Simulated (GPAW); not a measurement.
**Angle-resolved view of monolayer T-CdBr2**

How far below the vacuum do the levels of monolayer T-CdBr2 lie, and where along the normal do they sit? Spin–orbit coupling is left out of the bands unless a step names it.

Main program and level: GPAW 26.7.0; DFT, PBEsol, PAW datasets of GPAW, plane waves, scalar-relativistic.

The database entry behind the starting cell has ideal inner coordinates that were not refined, so it need not match the best structure at ambient conditions.

### Step 1. Set-up

Symmetry: R-3m, No. 166, trigonal system. The conventional cell has a = 3.950 Å, b = 3.950 Å, c = 18.670 Å, α = 90.00°, β = 90.00°, γ = 120.00°. Cd has 6 Br at 2.76 Å nearest. Nearest to Br lie 3 Cd at 2.76 Å. Farther neighbours and most contacts between anions are not listed.

Coordinates:

```cif
data_structure
_symmetry_space_group_name_H-M 'R-3m:H'
_symmetry_Int_Tables_number 166
_cell_length_a 3.9500
_cell_length_b 3.9500
_cell_length_c 18.6700
_cell_angle_alpha 90.000
_cell_angle_beta 90.000
_cell_angle_gamma 120.000
_cell_volume 252.27
loop_
_atom_site_label
_atom_site_type_symbol
_atom_site_symmetry_multiplicity
_atom_site_Wyckoff_symbol
_atom_site_fract_x
_atom_site_fract_y
_atom_site_fract_z
_atom_site_occupancy
Cd1 Cd 3 a 0.00000 0.00000 0.00000 1
Br1 Br 6 c 0.66667 0.33333 0.08333 1
```

### Step 2. The crystal that the slab is cut from

The crystal itself, as given and without relaxation, is the reference for what the surface changes.

run.py reads:

```python
import json
import numpy as np
from ase import Atoms
from ase.parallel import paropen
from gpaw import GPAW, PW, FermiDirac, Mixer, MixerDif, setup_paths

setup_paths.insert(0, '.')
atoms = Atoms(['Cd', 'Br', 'Br'],
              cell=[[1.975, 1.140267, 6.223333], [-1.975, 1.140267, 6.223333], [0.0, -2.280534, 6.223333]],
              scaled_positions=[[0.0, 0.0, 0.0], [0.75, 0.75, 0.75], [0.25, 0.25, 0.25]],
              pbc=(True, True, True))
params = dict(mode=PW(420),
              xc='PBEsol',
              kpts={'size': (8, 8, 8), 'gamma': True},
              occupations=FermiDirac(0.02),
              nbands=-4,
              maxiter=200,
              txt='gs.txt')
atoms.calc = calc = GPAW(**params)
atoms.get_potential_energy()
ef = calc.get_fermi_level()
nk, ns = len(calc.get_ibz_k_points()), calc.get_number_of_spins()
out = dict(free=atoms.get_potential_energy(force_consistent=True), ef=ef, nel=calc.get_number_of_electrons(), cell=atoms.cell[:], frac=atoms.get_scaled_positions(wrap=False),
           eig=[[calc.get_eigenvalues(k, s) for k in range(nk)] for s in range(ns)], forces=atoms.get_forces(apply_constraint=False))
with paropen('out.json', 'w') as f:
    json.dump(out, f, default=lambda a: a.tolist())
```

The run is started by

```bash
$ gpaw-setup -f PBEsol Cd > setup.log
$ gpaw-setup -f PBEsol Br > setup.log
$ OMP_NUM_THREADS=1 mpirun -n 4 gpaw python run.py > run.log
```

What it wrote:

```text
__  _  _
 | _ |_)|_||  |
 |__||  | ||/\| - 26.7.0

units:  Angstrom and eV
cores:  4
OpenMP: True

Versions:

Paths:

Git-hashes:

OMP_NUM_THREADS: 1

Environment variables:
  GPAW_CPUPY:          False
  GPAW_DEBUG:          False
  GPAW_MPI_BACKEND:    cgpaw
  GPAW_MPI_OPTIONS:    None
  GPAW_NO_C_EXTENSION: False
  GPAW_NO_GPU_MPI:     False
  GPAW_TRACE:          False
  GPAW_USE_GPUS:       False

Input parameters:
  mode=PW(ecut=420.0),
  kpts=MonkhorstPack(size=(8, 8, 8), gamma=True),
  maxiter=200,
  nbands=-4,
  occupations=Occupations(name='fermi-dirac', width=0.02, fixmagmom=False),
  xc=XC(name='PBEsol')

Diagonalizing LCAO Hamiltonian
Converting LCAO to pw mode

       Br

       Br

       Cd

Atoms  # Å, Bohr magnetons
|   | symbol |        x |        y |         z |    initial magnetic moments |
|---|--------|----------|----------|-----------|-----------------------------|
| 0 |     Cd | 0.000000 | 0.000000 |  0.000000 | ( 0.0000,  0.0000,  0.0000) |
| 1 |     Br | 0.000000 | 0.000000 | 14.002499 | ( 0.0000,  0.0000,  0.0000) |
| 2 |     Br | 0.000000 | 0.000000 |  4.667500 | ( 0.0000,  0.0000,  0.0000) |

Unit cell  # Å
| periodic |         x |         y |        z |  lengths |    angles |
|----------|-----------|-----------|----------|----------|-----------|
|      yes |  1.975000 |  1.140267 | 6.223333 | 6.628024 | 34.672301 |
|      yes | -1.975000 |  1.140267 | 6.223333 | 6.628024 | 34.672301 |
|      yes |  0.000000 | -2.280534 | 6.223333 | 6.628025 | 34.672296 |

Number of symmetries: 4
Symmetry operations  # r_c * U_cc + t_c -> r_c
|   | kind |            matrix            |
|---|------|------------------------------|
| 0 |  E   |  1, 0, 0,  0, 1, 0,  0, 0, 1 |
| 1 |  σ   |  0, 1, 0,  1, 0, 0,  0, 0, 1 |
| 2 |  C2  |  0,-1, 0, -1, 0, 0,  0, 0,-1 |
| 3 |  i   | -1, 0, 0,  0,-1, 0,  0, 0,-1 |

BZ-sampling:
  Number of BZ points: 512
  Number of IBZ points: 150

  Monkhorst-Pack size: [8, 8, 8]
  Monkhorst-Pack shift: [0.0625, 0.0625, 0.0625]

K-points  # in reciprocal-cell coordinates
|     |                                coordinates |     weight |
|-----|--------------------------------------------|------------|
|   0 | (  0.00000000,   0.00000000,   0.00000000) | 0.00195312 |
|   1 | (  0.00000000,   0.00000000,   0.12500000) | 0.00390625 |
|   2 | (  0.00000000,   0.00000000,   0.25000000) | 0.00390625 |
|   3 | (  0.00000000,   0.00000000,   0.37500000) | 0.00390625 |
|   4 | (  0.00000000,   0.00000000,   0.50000000) | 0.00195312 |
|   5 | (  0.12500000,  -0.12500000,   0.00000000) | 0.00390625 |
|   6 | (  0.12500000,  -0.12500000,   0.12500000) | 0.00781250 |
|   7 | (  0.12500000,  -0.12500000,   0.25000000) | 0.00781250 |
|   8 | (  0.12500000,  -0.12500000,   0.37500000) | 0.00781250 |
|   9 | (  0.12500000,  -0.12500000,   0.50000000) | 0.00390625 |
| ... |                                            |            |
| 149 | (  0.50000000,   0.50000000,   0.50000000) | 0.00195312 |

Plane wave coefficients: 1671
Cutoff: 420.0 eV

Spin-components: 1 (collinear spins)
Bands:           17
Projectors:      16
Spin-degeneracy: 2
Datatype:        complex128

  Storage: CPU
  Wave functions: 68_176_800 bytes (17_044_200 per core)
  Projectors: 92_239_200 bytes (23_059_800 per core)

Parallelization:
  kpt:    4
  domain: 1
  band:   1

Density:
  Valence electrons: 26.0
  Components: 1
  Grid points: [32 32 32]
  Charge: 0.0  # |e|

Potential:
  Grid points: [32 32 32]

species:
  Cd:
    name:    Cadmium
    Z:       48.0
    valence: 12
    core:    36
    charge:  0.0  # [|e|]
    compensation charges:
      type: gauss
      rc: 0.38  # [Å]
      lmax: 2
    cutoffs:
      filter: 2.12  # [Å]
      core: 2.62  # [Å]
    projectors
    | kind |    occ | energy [eV] | rcut [Å] |
    |------|--------|-------------|----------|
    |   5s |  2.000 |      -5.696 |    1.191 |
    |   5p |  0.000 |      -1.145 |    1.228 |
    |   4d | 10.000 |     -11.735 |    1.164 |
    |    s |        |      21.516 |    1.191 |
    |    p |        |      26.066 |    1.228 |
    |    d |        |      15.476 |    1.164 |

    Using partial waves for Cd as LCAO basis

  Br:
    name:    Bromine
    Z:       35.0
    valence: 7
    core:    28
    charge:  0.0  # [|e|]
    compensation charges:
      type: gauss
      rc: 0.35  # [Å]
      lmax: 2
    cutoffs:
      filter: 1.98  # [Å]
      core: 2.38  # [Å]
    projectors
    | kind |    occ | energy [eV] | rcut [Å] |
    |------|--------|-------------|----------|
    |   4s |  2.000 |     -20.120 |    1.111 |
    |   4p |  5.000 |      -7.856 |    1.111 |
    |    s |        |       7.091 |    1.111 |
    |    p |        |      19.355 |    1.111 |
    |    d |        |       0.000 |    1.111 |

    Using partial waves for Br as LCAO basis

Reference energy: -293813.023477  # eV

eigensolver:
  PPCG
  Converge bands: occupied
  niter=2

density mixing:
  MSR1-Mixer
  Pratt-step length: 0.05
  Maximum mixing coefficient: 0.75
  Old densities: 10
  SVD Regularization: 0.005
  Good broyden scale: 1.0
  Trust region scale: 1.0
  Backstep threshold: 4.0
  History deletion threshold: 6.0
  Fourier metric: weight=20.0, sigma=0.015

occupation numbers:
  Fermi-Dirac:
    width: 0.0200  # eV

poisson solver:
  ecut: 3360.0  # eV

xc functional:
  name: PBEsol with 2 nearest neighbor stencil

Initialization done in: 2.585 s

convergence criteria:
- Maximum [total energy] change in last 3 cyles: 0.0005 eV / valence electron
- Maximum integral of absolute [dens]ity change: 0.0001 electrons / valence electron
- Maximum integral of absolute [eigenst]ate change: 4e-08 eV^2 / valence electron
maximum number of iterations: 200

SCF iterations
|iter     |     time |      energy | eigst |  dens |
|---------|----------|-------------|-------|-------|
|iter:   1|       0s |   -7.944634 | -0.81 |       |
|iter:   2|       1s |   -7.849483 | -2.50 | -1.29 |
|iter:   3|       2s |   -7.529941 | -1.40 | -1.33 |
|iter:   4|       4s |   -7.524358 | -3.58 | -1.87 |
|iter:   5|       5s |   -7.523856c| -3.86 | -2.42 |
|iter:   6|       6s |   -7.523862c| -5.84 | -3.00 |
|iter:   7|       7s |   -7.523863c| -7.06 | -3.75 |
|iter:   8|       8s |   -7.523863c| -7.59c| -4.41c|

Converged in 8 steps
SCF loop duration: 9.173 s (1.147 s/step)
Energy contributions relative to reference atoms: (reference = -293813.023477)

Energy contributions:
  Kinetic:          24.446595
  Coulomb:         -21.998134
  Zero:              0.044317
  External:          0.000000
  Xc:              -10.016641
  Entropy:           0.000000
  Spinorbit:         0.000000
  ----------------------------
  Free energy:      -7.523863
  Extrapolated:     -7.523863

dipole moment: (0.000000, 0.000000, -61.108159)  # |e|*Ang

Fermi level: 3.305
Eigenvalues  # (at kpt = [0.000, 0.000, 0.000])
| band index |      eig [eV] | occ [0-2] |
|------------|---------------|-----------|
|          0 |       -12.128 |     2.000 |
|        ... |               |           |
|          5 |        -4.776 |     2.000 |
|          6 |        -4.776 |     2.000 |
|          7 |        -1.750 |     2.000 |
|          8 |         1.353 |     2.000 |
|          9 |         1.353 |     2.000 |
|         10 |         1.637 |     2.000 |
|         11 |         1.690 |     2.000 |
|         12 |         1.690 |     2.000 |
|         13 |         4.604 |     0.000 |
|         14 |         7.004 |     0.000 |
|         15 |         9.742 |     0.000 |
|         16 |         9.742 |     0.000 |

Gap: 2.736 eV
Transition (v -> c):
  (s=0, k=49, n=12, [0.25, 0.12, -0.12]) -> (s=0, k=0, n=13, [0.00, 0.00, 0.00])
Direct/indirect transitions are different
Direct gap: 2.914 eV
Transition at: (s=0, k=0, n=12, [0.00, 0.00, 0.00])

Forces  # eV/Ang
|       x |        y |        z |
|---------|----------|----------|
| 0.00000 | -0.00000 |  0.00000 |  # Cd   0
| 0.00000 |  0.00000 | -0.01594 |  # Br   1
| 0.00000 | -0.00000 |  0.01594 |  # Br   2

Force computation time: 0.071  # s
```

The job ended after 13 s (4 MPI ranks of Intel Xeon 6975P-C (Granite Rapids), shared host).

This step gave:

```
free energy       : -7.524 eV
Fermi energy      : 3.305 eV
gap on the k-mesh : 2.736 eV
```

At this level the gap is 2.74 eV on the k-mesh of the self-consistent run, which can miss the band edges.

[end of part 1 of 3]

[Logs are printed without paths, hosts, clocks, repeated set-up lines and the standing remarks that a program may print on its own settings, such as how far it seeks lower states.]

[Hosts, paths, dates, database ids (printed as entryN), source tags and the programs' standing remarks are cut or masked in the printed files.]

[Maps of the electrostatic potential energy from the unnamed code leave out the sawtooth potential of an applied field or a dipole correction, so their vacuum need not be flat; work functions include it.]
